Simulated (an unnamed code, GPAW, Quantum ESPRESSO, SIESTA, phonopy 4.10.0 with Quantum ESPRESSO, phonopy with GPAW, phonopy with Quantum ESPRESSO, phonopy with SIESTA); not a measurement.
# TlBi2 (P6/mmm): frozen phonons in the unit cell

Wanted: relaxed cell and Γ modes of TlBi2 (P6/mmm), from more than one program.

Method: DFT LDA, scalar-relativistic, plane waves, JTH PAW pseudopotentials (first level), in Quantum ESPRESSO 7.5.

### Step 1. Starting point

The structure is hexagonal, space group P6/mmm (No. 191). The conventional cell has a = 5.709 Å, b = 5.709 Å, c = 3.394 Å, α = 90.00°, β = 90.00°, γ = 120.00°. Nearest to Tl lie 2 Tl at 3.39 Å and 12 Bi at 3.71 Å. Nearest to Bi lie 5 Bi at 3.30 to 3.39 Å and 6 Tl at 3.71 Å. Farther neighbours are not listed.

### Step 2. A first look

A cheap run with smearing and empty bands tells whether the crystal has a gap, which sets the smearing width and the k meshes later on.

This step: DFT LDA, scalar-relativistic, plane waves, PAW; PAW set soft_1 (unnamed code).

Contents of input.yaml:

```yaml
crystal:
  lattice:
    - [5.7086645028, 0.0, 0.0]
    - [-2.8543322514, 4.9438484811, 0.0]
    - [0.0, 0.0, 3.39375558]
  atoms:
    - { symbol: Tl, position: [0.0, 0.0, 0.0] }
    - { symbol: Bi, position: [0.66666667, 0.33333333, 0.5] }
    - { symbol: Bi, position: [0.33333333, 0.66666667, 0.5] }
kpoints:
  mp_grid: { grid: [6, 6, 6] }
hamiltonian:
  xc: lda
  pseudopotentials: { kind: paw, paw: { folder: soft_1 }, xc_functional: pbe }
scf:
  occupations: { method: gaussian, width: 0.1 }
output:
  forces: true
  stress: true
  eigenvalues: true
```

Launch:

```console
$ dft run input.yaml --threads 4 --pin off --max-ram 9216MiB --backend cpu --events-out ev --progress --plain --runs-dir out
```

Numbers of over 12 decimals in the logs are rounded to 6 here.

Log:

```text
Engine: dft, x86_64-unknown-linux-gnu
Pseudopotentials: kind: paw
Pseudopotential: Tl, paw, valence charge 13, recommended cutoff 420 eV (normal), soft_1/Tl.paw
Pseudopotential: Bi, paw, valence charge 15, recommended cutoff 420 eV (normal), soft_1/Bi.paw
Functional definition: SPW92
  exchange = slater_x
  correlation = pw_c
Crystal: 3 atoms, lattice volume = 95.781 Å³
Basis set: ecut = 420 eV, 1883 PW (Γ)
Bands: 26, of which v1, the nominal top of the filled ones, is band 22 counted from 1 (21 counted from 0)
Symmetry: 24 space group operations
Space group: P6/mmm (ITA 191), of the structure as read, at distance tolerance 4.6e-5 Å
k-points: 28 of 216
Non-local potential: Tl, projectors of the file, l = 0: 2, l = 1: 2, l = 2: 2, l = 3: 1
Non-local potential: Bi, projectors of the file, l = 0: 2, l = 1: 2, l = 2: 2, l = 3: 1
[...]
E_core_change = -0.151083  (= ΣΔE_core)
  E_smearing   = -0.011848  (= −TS)
  E_closure    = -0.000000  (closes the sum)
  Σ components = -35323.846301   (vs F -35323.846301, Δ=0.00e0)
--- Forces (eV/Å), atoms counted from 1 ---
  atom   1  Tl    -0.00000000     0.00000000     0.00000000
  atom   2  Bi    -0.00000000    -0.00000000     0.00000000
  atom   3  Bi     0.00000000     0.00000000     0.00000000
  max |Σ_I F_I| component: 3.94e-31 eV/Å
--- Stress (GPa, compression-positive) ---
       -2.815408       0.000000       0.000000
        0.000000      -2.815408       0.000000
        0.000000       0.000000      -3.510844
  P = ⅓ Tr σ = -3.0472 GPa (-30.472 kbar)
--- Band table (eV; the first three rows and the last of 28) ---
  k-point 0: bands = [... 18 lower, 7.1842, 7.1842, 8.4395, 8.4395, 12.4920, 15.5778, 16.7203, 16.7203]
  k-point 1: bands = [... 18 lower, 7.4659, 7.4659, 8.8758, 8.8758, 10.1104, 13.0627, 15.8683, 16.3237]
  k-point 2: bands = [... 18 lower, 7.9282, 8.1540, 8.1540, 9.9333, 10.1139, 10.1139, 12.1296, 14.3817]
  k-point 27: bands = [... 18 lower, 6.6486, 6.7022, 6.7022, 10.8133, 10.8133, 11.5323, 13.4698, 13.4698]
[key lines of the parts left out:]
SCF converged after 7 iterations
Free energy (F): -35323.846301 eV
Fermi energy:    10.412230 eV
```

The job ended after 5.8 s (4 threads of Intel Xeon at 2.50GHz (Skylake/Cascade Lake), shared host; peak memory 0.41 GiB; 7.6 s of CPU time).

Worked out from the results:

| Item | Value |
| --- | --- |
| pressure | -3.047 GPa |
| volume per atom | 31.93 Å³ |
| gap on the k-mesh | 0 eV |

No gap opens on this mesh, so smearing is kept; the start stands at -3.0 GPa.

### Step 3. The level's own cell, Quantum ESPRESSO LDA

A level has its own equilibrium cell, which is sought here; levels that aren't relaxed below take the first one's cell. Plane waves with JTH PAW potentials: the basis doesn't move with the atoms and converges with the cutoff.

This step: DFT LDA, scalar-relativistic, plane waves, JTH PAW pseudopotentials (Quantum ESPRESSO 7.5).

Contents of relax.py:

```python
import os
import numpy as np
from ase.io import read, write
from ase.calculators.espresso import Espresso, EspressoProfile
from ase.constraints import FixSymmetry
from ase.optimize import BFGS
from ase.filters import FrechetCellFilter

def calculator(label):
    return Espresso(profile=EspressoProfile(command='mpirun -n 4 pw.x -nk 4', pseudo_dir=os.path.abspath('pseudo')), directory=label,
                    pseudopotentials={'Tl': 'Tl.upf', 'Bi': 'Bi.upf'}, kpts=(9, 9, 12),
                    input_data=dict(ecutwfc=54.0, ecutrho=270.0, occupations='smearing', smearing='fd', degauss=0.00735, conv_thr=1e-10,
                                    mixing_beta=0.7, electron_maxstep=200, tprnfor=True, tstress=True))

atoms = read('POSCAR')
atoms.set_constraint(FixSymmetry(atoms, symprec=1e-3))
atoms.calc = calculator('relax')
opt = BFGS(FrechetCellFilter(atoms), trajectory='relax.traj')
if not opt.run(fmax=0.002, steps=80):
    raise RuntimeError('relaxation not converged')
print('cell', atoms.cell.cellpar().round(4), 'volume per atom', round(atoms.get_volume() / len(atoms), 4))
```

Contents of POSCAR:

```
Tl Bi
 1.0000000000000000
     5.7086645027999996    0.0000000000000000    0.0000000000000000
    -2.8543322513999998    4.9438484810999999    0.0000000000000000
     0.0000000000000000    0.0000000000000000    3.3937555800000001
 Tl  Bi 
   1   2
Direct
  0.0000000000000000  0.0000000000000000  0.0000000000000000
  0.6666666700000000  0.3333333300000000  0.5000000000000000
  0.3333333300000000  0.6666666700000000  0.5000000000000000
```

Launch:

```console
$ python relax.py
```

Log:

```text
[clock times left out]
Step          Energy          fmax
BFGS:    0   -35131.202478        0.815781
BFGS:    1   -35131.221228        0.733961
BFGS:    2   -35131.268938        0.144865
BFGS:    3   -35131.273636        0.084262
BFGS:    4   -35131.273600        0.073816
BFGS:    5   -35131.273786        0.032001
BFGS:    6   -35131.274234        0.012404
BFGS:    7   -35131.274562        0.001485
cell [  5.5827   5.5827   3.2676  90.      90.     120.    ] volume per atom 29.3984
```

Step by step:

```csv
step,energy less that of the first step (eV),volume (Å³)
1,0.0000,95.78
2,-0.0188,94.78
3,-0.0665,87.33
4,-0.0712,88.27
5,-0.0711,88.22
6,-0.0713,88.01
7,-0.0718,88.11
8,-0.0721,88.20
```

```csv
"conventional cell, symmetrised",before,after,change
a (Å),5.709,5.583,-2.2 %
b (Å),5.709,5.583,-2.2 %
c (Å),3.394,3.268,-3.7 %
volume (Å³/atom),31.93,29.40,-7.9 %
```

Final coordinates:

```xyz
3
Lattice="5.5827 0.0000 0.0000 -2.7913 4.8348 0.0000 0.0000 0.0000 3.2676" Properties=species:S:1:pos:R:3 pbc="T T T"
Tl    0.0000    0.0000    0.0000
Bi    2.7913    1.6116    1.6338
Bi    0.0000    3.2232    1.6338
```

Worked out from the results:

```yaml
volume_per_atom: 29.40 Å³
```

The cutoff is raised for this step, since the stress converges more slowly than the forces and a low one would shrink the cell.

### Step 4. Forces on displaced atoms, Quantum ESPRESSO LDA (own cell)

At the zone centre all cells move alike, so single atoms of the unit cell are moved, by 0.02 Å along the few directions that symmetry leaves unlike.

Contents of forces.py:

```python
import os
import numpy as np
from ase.io import read, write
from ase.calculators.espresso import Espresso, EspressoProfile
from glob import glob

def calculator(label):
    return Espresso(profile=EspressoProfile(command='mpirun -n 4 pw.x -nk 4', pseudo_dir=os.path.abspath('pseudo')), directory=label,
                    pseudopotentials={'Tl': 'Tl.upf', 'Bi': 'Bi.upf'}, kpts=(9, 9, 12),
                    input_data=dict(ecutwfc=40.0, ecutrho=200.0, occupations='smearing', smearing='fd', degauss=0.00735, conv_thr=1e-10,
                                    mixing_beta=0.7, electron_maxstep=200, tprnfor=True, tstress=False))

forces = []
for name in sorted(glob('POSCAR-*')):
    atoms = read(name, format='vasp')
    atoms.calc = calculator(name.replace('POSCAR', 'disp'))
    forces.append(atoms.get_forces())
    print(name, 'energy', round(atoms.get_potential_energy(), 6), 'eV  largest force', round(float(abs(forces[-1]).max()), 5), 'eV/A', flush=True)
np.save('forces.npy', np.array(forces))
```

Contents of POSCAR:

```
Tl Bi
 1.0000000000000000
     5.5826954858011852    0.0000000000000000    0.0000000000000000
    -2.7913477679005929    4.8347560978627762    0.0000000000000000
     0.0000000000000000    0.0000000000000000    3.2675842999999993
 Tl  Bi 
   1   2
Direct
  0.0000000000000000  0.0000000000000000  0.0000000000000000
  0.6666666666666666  0.3333333333333333  0.5000000000000000
  0.3333333333333333  0.6666666666666666  0.5000000000000000
```

Contents of displace.py:

```python
import phonopy
from phonopy.interface.calculator import read_crystal_structure, write_supercells_with_displacements

cell, info = read_crystal_structure('POSCAR', interface_mode='vasp')
ph = phonopy.Phonopy(cell, supercell_matrix=[1, 1, 1], primitive_matrix='P')
ph.generate_displacements(distance=0.02)
write_supercells_with_displacements('vasp', ph.supercell, ph.supercells_with_displacements)
ph.save('phonopy_disp.yaml')
print(len(ph.supercells_with_displacements), 'displaced supercells of', len(ph.supercell), 'atoms')
```

Launch:

```console
$ python displace.py
$ python forces.py
```

Log:

```text
POSCAR-001 energy -35131.199665 eV  largest force 0.03098 eV/A
POSCAR-002 energy -35131.199449 eV  largest force 0.05614 eV/A
```

The largest force components lie between 0.031 and 0.056 eV/Å. The forces are taken at 40 Ry, well under the cutoff of the relaxation, so they carry a larger basis error.

### Step 5. Force constants by phonopy, Quantum ESPRESSO LDA (own cell)

Forces over shifts give the constants, symmetry fills in the rest, and the drift of the forces is removed so that the acoustic modes vanish at Γ.

Contents of phonons.py:

```python
import numpy as np
import phonopy

ph = phonopy.load('phonopy_disp.yaml', produce_fc=False, is_nac=False)
f = np.load('forces.npy')
ph.forces = f - f.mean(axis=1, keepdims=True)
ph.produce_force_constants()
ph.symmetrize_force_constants()
ph.run_qpoints([[0, 0, 0]])
print('THz', np.round(ph.qpoints.frequencies[0], 3))
ph.set_irreps([0, 0, 0], degeneracy_tolerance=0.05)
ph.show_irreps()
```

Launch:

```console
$ python phonons.py
```

Log:

```text
THz [0.    0.    0.    0.827 0.891 1.785 1.785 2.563 2.563]

-------------------------------
  Irreducible representations
-------------------------------
q-point: [0. 0. 0.]
Point group: 6/mmm
Point group at q-point: 6/mmm

Original rotation matrices:

     1         2         3         4         5         6
 --------  --------  --------  --------  --------  --------
  1  0  0  -1  0  0   1 -1  0  -1  1  0   0 -1  0   0  1  0
  0  1  0   0 -1  0   1  0  0  -1  0  0   1 -1  0  -1  1  0
  0  0  1   0  0 -1   0  0  1   0  0 -1   0  0  1   0  0 -1

     7         8         9        10        11        12
 --------  --------  --------  --------  --------  --------
 -1  0  0   1  0  0  -1  1  0   1 -1  0   0  1  0   0 -1  0
  0 -1  0   0  1  0  -1  0  0   1  0  0  -1  1  0   1 -1  0
  0  0  1   0  0 -1   0  0  1   0  0 -1   0  0  1   0  0 -1

    13        14        15        16        17        18
 --------  --------  --------  --------  --------  --------
  0 -1  0   0  1  0  -1  0  0   1  0  0  -1  1  0   1 -1  0
 -1  0  0   1  0  0  -1  1  0   1 -1  0   0  1  0   0 -1  0
  0  0 -1   0  0  1   0  0 -1   0  0  1   0  0 -1   0  0  1

    19        20        21        22        23        24
 --------  --------  --------  --------  --------  --------
  0  1  0   0 -1  0   1  0  0  -1  0  0   1 -1  0  -1  1  0
  1  0  0  -1  0  0   1 -1  0  -1  1  0   0 -1  0   0  1  0
  0  0 -1   0  0  1   0  0 -1   0  0  1   0  0 -1   0  0  1

Transformation matrix:

 1.000  0.000  0.000
 0.000  1.000  0.000
 0.000  0.000  1.000

Rotation matrices after transformation matrix:

     E         i        C6        S3        C3        S6
 --------  --------  --------  --------  --------  --------
  1  0  0  -1  0  0   1 -1  0  -1  1  0   0 -1  0   0  1  0
  0  1  0   0 -1  0   1  0  0  -1  0  0   1 -1  0  -1  1  0
  0  0  1   0  0 -1   0  0  1   0  0 -1   0  0  1   0  0 -1

    C2        sgh       C3        S6        C6        S3
 --------  --------  --------  --------  --------  --------
 -1  0  0   1  0  0  -1  1  0   1 -1  0   0  1  0   0 -1  0
  0 -1  0   0  1  0  -1  0  0   1  0  0  -1  1  0   1 -1  0
  0  0  1   0  0 -1   0  0  1   0  0 -1   0  0  1   0  0 -1

   C2''       sgv       C2'       sgd      C2''       sgv
 --------  --------  --------  --------  --------  --------
  0 -1  0   0  1  0  -1  0  0   1  0  0  -1  1  0   1 -1  0
 -1  0  0   1  0  0  -1  1  0   1 -1  0   0  1  0   0 -1  0
  0  0 -1   0  0  1   0  0 -1   0  0  1   0  0 -1   0  0  1

    C2'       sgd      C2''       sgv       C2'       sgd
 --------  --------  --------  --------  --------  --------
  0  1  0   0 -1  0   1  0  0  -1  0  0   1 -1  0  -1  1  0
  1  0  0  -1  0  0   1 -1  0  -1  1  0   0 -1  0   0  1  0
  0  0 -1   0  0  1   0  0 -1   0  0  1   0  0 -1   0  0  1

Character table:

  1 (  -0.000): Not found. Try adjusting tolerance value in IRREPS.
    ( 3,   0.0) ( 3, 180.0) ( 2,   0.0) ( 2, 180.0) ( 0,   0.0) ( 0,   0.0)
    ( 1, 180.0) ( 1,   0.0) ( 0,   0.0) ( 0,   0.0) ( 2,   0.0) ( 2, 180.0)
    ( 1, 180.0) ( 1,   0.0) ( 1, 180.0) ( 1,   0.0) ( 1, 180.0) ( 1,   0.0)
    ( 1, 180.0) ( 1,   0.0) ( 1, 180.0) ( 1,   0.0) ( 1, 180.0) ( 1,   0.0)

  4 (   0.827): B1g
    ( 1,   0.0) ( 1,   0.0) ( 1, 180.0) ( 1, 180.0) ( 1,   0.0) ( 1,   0.0)
    ( 1, 180.0) ( 1, 180.0) ( 1,   0.0) ( 1,   0.0) ( 1, 180.0) ( 1, 180.0)
    ( 1, 180.0) ( 1, 180.0) ( 1,   0.0) ( 1,   0.0) ( 1, 180.0) ( 1, 180.0)
    ( 1,   0.0) ( 1,   0.0) ( 1, 180.0) ( 1, 180.0) ( 1,   0.0) ( 1,   0.0)

  5 (   0.891): A2u
    ( 1,   0.0) ( 1, 180.0) ( 1,   0.0) ( 1, 180.0) ( 1,   0.0) ( 1, 180.0)
    ( 1,   0.0) ( 1, 180.0) ( 1,   0.0) ( 1, 180.0) ( 1,   0.0) ( 1, 180.0)
    ( 1, 180.0) ( 1,   0.0) ( 1, 180.0) ( 1,   0.0) ( 1, 180.0) ( 1,   0.0)
    ( 1, 180.0) ( 1,   0.0) ( 1, 180.0) ( 1,   0.0) ( 1, 180.0) ( 1,   0.0)

  6 (   1.785): E1u
    ( 2,   0.0) ( 2, 180.0) ( 1,   0.0) ( 1, 180.0) ( 1, 180.0) ( 1,   0.0)
    ( 2, 180.0) ( 2,   0.0) ( 1, 180.0) ( 1,   0.0) ( 1,   0.0) ( 1, 180.0)
    ( 0,   0.0) ( 0,   0.0) ( 0,   0.0) ( 0,   0.0) ( 0,   0.0) ( 0,   0.0)
    ( 0,   0.0) ( 0,   0.0) ( 0,   0.0) ( 0,   0.0) ( 0,   0.0) ( 0,   0.0)

  8 (   2.563): E2g
    ( 2,   0.0) ( 2,   0.0) ( 1, 180.0) ( 1, 180.0) ( 1, 180.0) ( 1, 180.0)
    ( 2,   0.0) ( 2,   0.0) ( 1, 180.0) ( 1, 180.0) ( 1, 180.0) ( 1, 180.0)
    ( 0,   0.0) ( 0,   0.0) ( 0,   0.0) ( 0,   0.0) ( 0,   0.0) ( 0,   0.0)
    ( 0,   0.0) ( 0,   0.0) ( 0,   0.0) ( 0,   0.0) ( 0,   0.0) ( 0,   0.0)
```

Worked out from the results:

```
highest optical zone-centre mode (no LO-TO term) : 85.48 cm⁻¹
lowest optical zone-centre mode                  : 27.6 cm⁻¹
```

No LO-TO term; unit eigenvectors of the mass-weighted matrix. The modes at Γ (shares of kinetic energy by element, %):

```
mode  frequency (cm⁻¹)  Tl %  Bi %
   1               0.0    33    67
   2               0.0    33    67
   3               0.0    33    67
   4              27.6     0   100
   5              29.7    67    33
   6              59.5    67    33
   7              59.5    67    33
   8              85.5     0   100
   9              85.5     0   100
```

Displacements in mode 4 (27.6 cm⁻¹), the largest set to 1:
```
Tl1  0.00  0.00  0.00
Bi2  0.00  0.00 -1.00
Bi3  0.00  0.00  1.00
```

Displacements in mode 8 (85.5 cm⁻¹), the largest set to 1:
```
Tl1  0.00  0.00  0.00
Bi2  0.00  1.00  0.00
Bi3  0.00 -1.00  0.00
```

The lowest optical mode at Γ lies at 28 cm⁻¹.

### Step 6. The level's own cell, GPAW LDA

A level has its own equilibrium cell, which is sought here; levels that aren't relaxed below take the first one's cell. Plane waves don't move with the atoms and converge with the cutoff; the PAW setups add fixed atomic parts.

This step: DFT LDA, scalar-relativistic, plane waves, GPAW PAW setups (GPAW 26.7.0).

Contents of relax.py:

```python
import os
import numpy as np
from ase.io import read, write
from gpaw import GPAW, PW, FermiDirac
from ase.constraints import FixSymmetry
from ase.optimize import BFGS
from ase.filters import FrechetCellFilter

def calculator(label):
    return GPAW(mode=PW(650), xc='LDA', kpts={'size': (9, 9, 14), 'gamma': True}, occupations=FermiDirac(0.1),
                convergence={'forces': 1e-4, 'density': 1e-7}, maxiter=200, txt=label + '.txt')

atoms = read('POSCAR')
atoms.set_constraint(FixSymmetry(atoms, symprec=1e-3))
atoms.calc = calculator('relax')
opt = BFGS(FrechetCellFilter(atoms), trajectory='relax.traj')
if not opt.run(fmax=0.002, steps=80):
    raise RuntimeError('relaxation not converged')
print('cell', atoms.cell.cellpar().round(4), 'volume per atom', round(atoms.get_volume() / len(atoms), 4))
```

POSCAR is that of step 4.

Launch:

```console
$ mpirun -n 4 gpaw python relax.py
```

Log:

```text
[clock times left out]
Step          Energy          fmax
BFGS:    0      -14.147381        0.104736
BFGS:    1      -14.147599        0.091716
BFGS:    2      -14.148302        0.008658
BFGS:    3      -14.148305        0.008054
BFGS:    4      -14.148315        0.002885
BFGS:    5      -14.148314        0.000775
cell [  5.5895   5.5895   3.2816  90.      90.     120.    ] volume per atom 29.5959
cell [  5.5895   5.5895   3.2816  90.      90.     120.    ] volume per atom 29.5959
cell [  5.5895   5.5895   3.2816  90.      90.     120.    ] volume per atom 29.5959
cell [  5.5895   5.5895   3.2816  90.      90.     120.    ] volume per atom 29.5959
```

The steps of the relaxation:

| step | energy less that of the first step (eV) | volume (Å³) |
| --- | --- | --- |
| 1 | 0.0000 | 88.20 |
| 2 | -0.0002 | 88.28 |
| 3 | -0.0009 | 88.80 |
| 4 | -0.0009 | 88.81 |
| 5 | -0.0009 | 88.80 |
| 6 | -0.0009 | 88.79 |

| conventional cell, symmetrised | before | after | change |
| --- | --- | --- | --- |
| a (Å) | 5.583 | 5.589 | +0.1 % |
| b (Å) | 5.583 | 5.589 | +0.1 % |
| c (Å) | 3.268 | 3.282 | +0.4 % |
| volume (Å³/atom) | 29.40 | 29.60 | +0.7 % |

The relaxed structure:

```xyz
3
Lattice="5.5895 0.0000 0.0000 -2.7947 4.8406 0.0000 0.0000 0.0000 3.2816" Properties=species:S:1:pos:R:3 pbc="T T T"
Tl    0.0000    0.0000    0.0000
Bi    2.7947    1.6135    1.6408
Bi    0.0000    3.2271    1.6408
```

Worked out from the results:

* volume per atom: 29.60 Å³

Its volume is 0.7 % above that of the first level. The cutoff is raised for this step, since the stress converges more slowly than the forces and a low one would shrink the cell.

### Step 7. Displaced cells, GPAW LDA (own cell)

Contents of forces.py:

```python
import os
import numpy as np
from ase.io import read, write
from gpaw import GPAW, PW, FermiDirac
from glob import glob
from ase.parallel import parprint, world

def calculator(label):
    return GPAW(mode=PW(600), xc='LDA', kpts={'size': (9, 9, 14), 'gamma': True}, occupations=FermiDirac(0.1),
                convergence={'forces': 1e-4, 'density': 1e-7}, maxiter=200, txt=label + '.txt')

forces = []
for name in sorted(glob('POSCAR-*')):
    atoms = read(name, format='vasp')
    atoms.calc = calculator(name.replace('POSCAR', 'disp'))
    forces.append(atoms.get_forces())
    parprint(name, 'energy', round(atoms.get_potential_energy(), 6), 'eV  largest force', round(float(abs(forces[-1]).max()), 5), 'eV/A', flush=True)
if world.rank == 0:
    np.save('forces.npy', np.array(forces))
```

Contents of POSCAR:

```
Tl Bi
 1.0000000000000000
     5.5894728854711664    0.0000000000000000    0.0000000000000000
    -2.7947364177355829    4.8406255270160932    0.0000000000000000
     0.0000000000000000    0.0000000000000000    3.2815575999999993
 Tl  Bi 
   1   2
Direct
  0.0000000000000000  0.0000000000000000  0.0000000000000000
  0.6666666666666666  0.3333333333333333  0.5000000000000000
  0.3333333333333333  0.6666666666666666  0.5000000000000000
```

displace.py is that of step 4.

Launch:

```console
$ python displace.py
$ mpirun -n 4 gpaw python forces.py
```

Log:

```text
POSCAR-001 energy -14.12783 eV  largest force 0.02842 eV/A
POSCAR-002 energy -14.127591 eV  largest force 0.05504 eV/A
```

Worked out from the results:

- net force left over, by displaced cell: 0, 0 eV/Å

The largest force components lie between 0.028 and 0.055 eV/Å.

[end of part 1 of 2]

[Host names and launcher messages were left out of these logs when they were recorded.]

[Logs are printed without paths, hosts, clocks, repeated set-up lines and the standing remarks that a program may print on its own settings, such as how far it seeks lower states.]

[Hosts, paths, dates, database ids (printed as entryN), source tags and the programs' standing remarks are cut or masked in the printed files.]
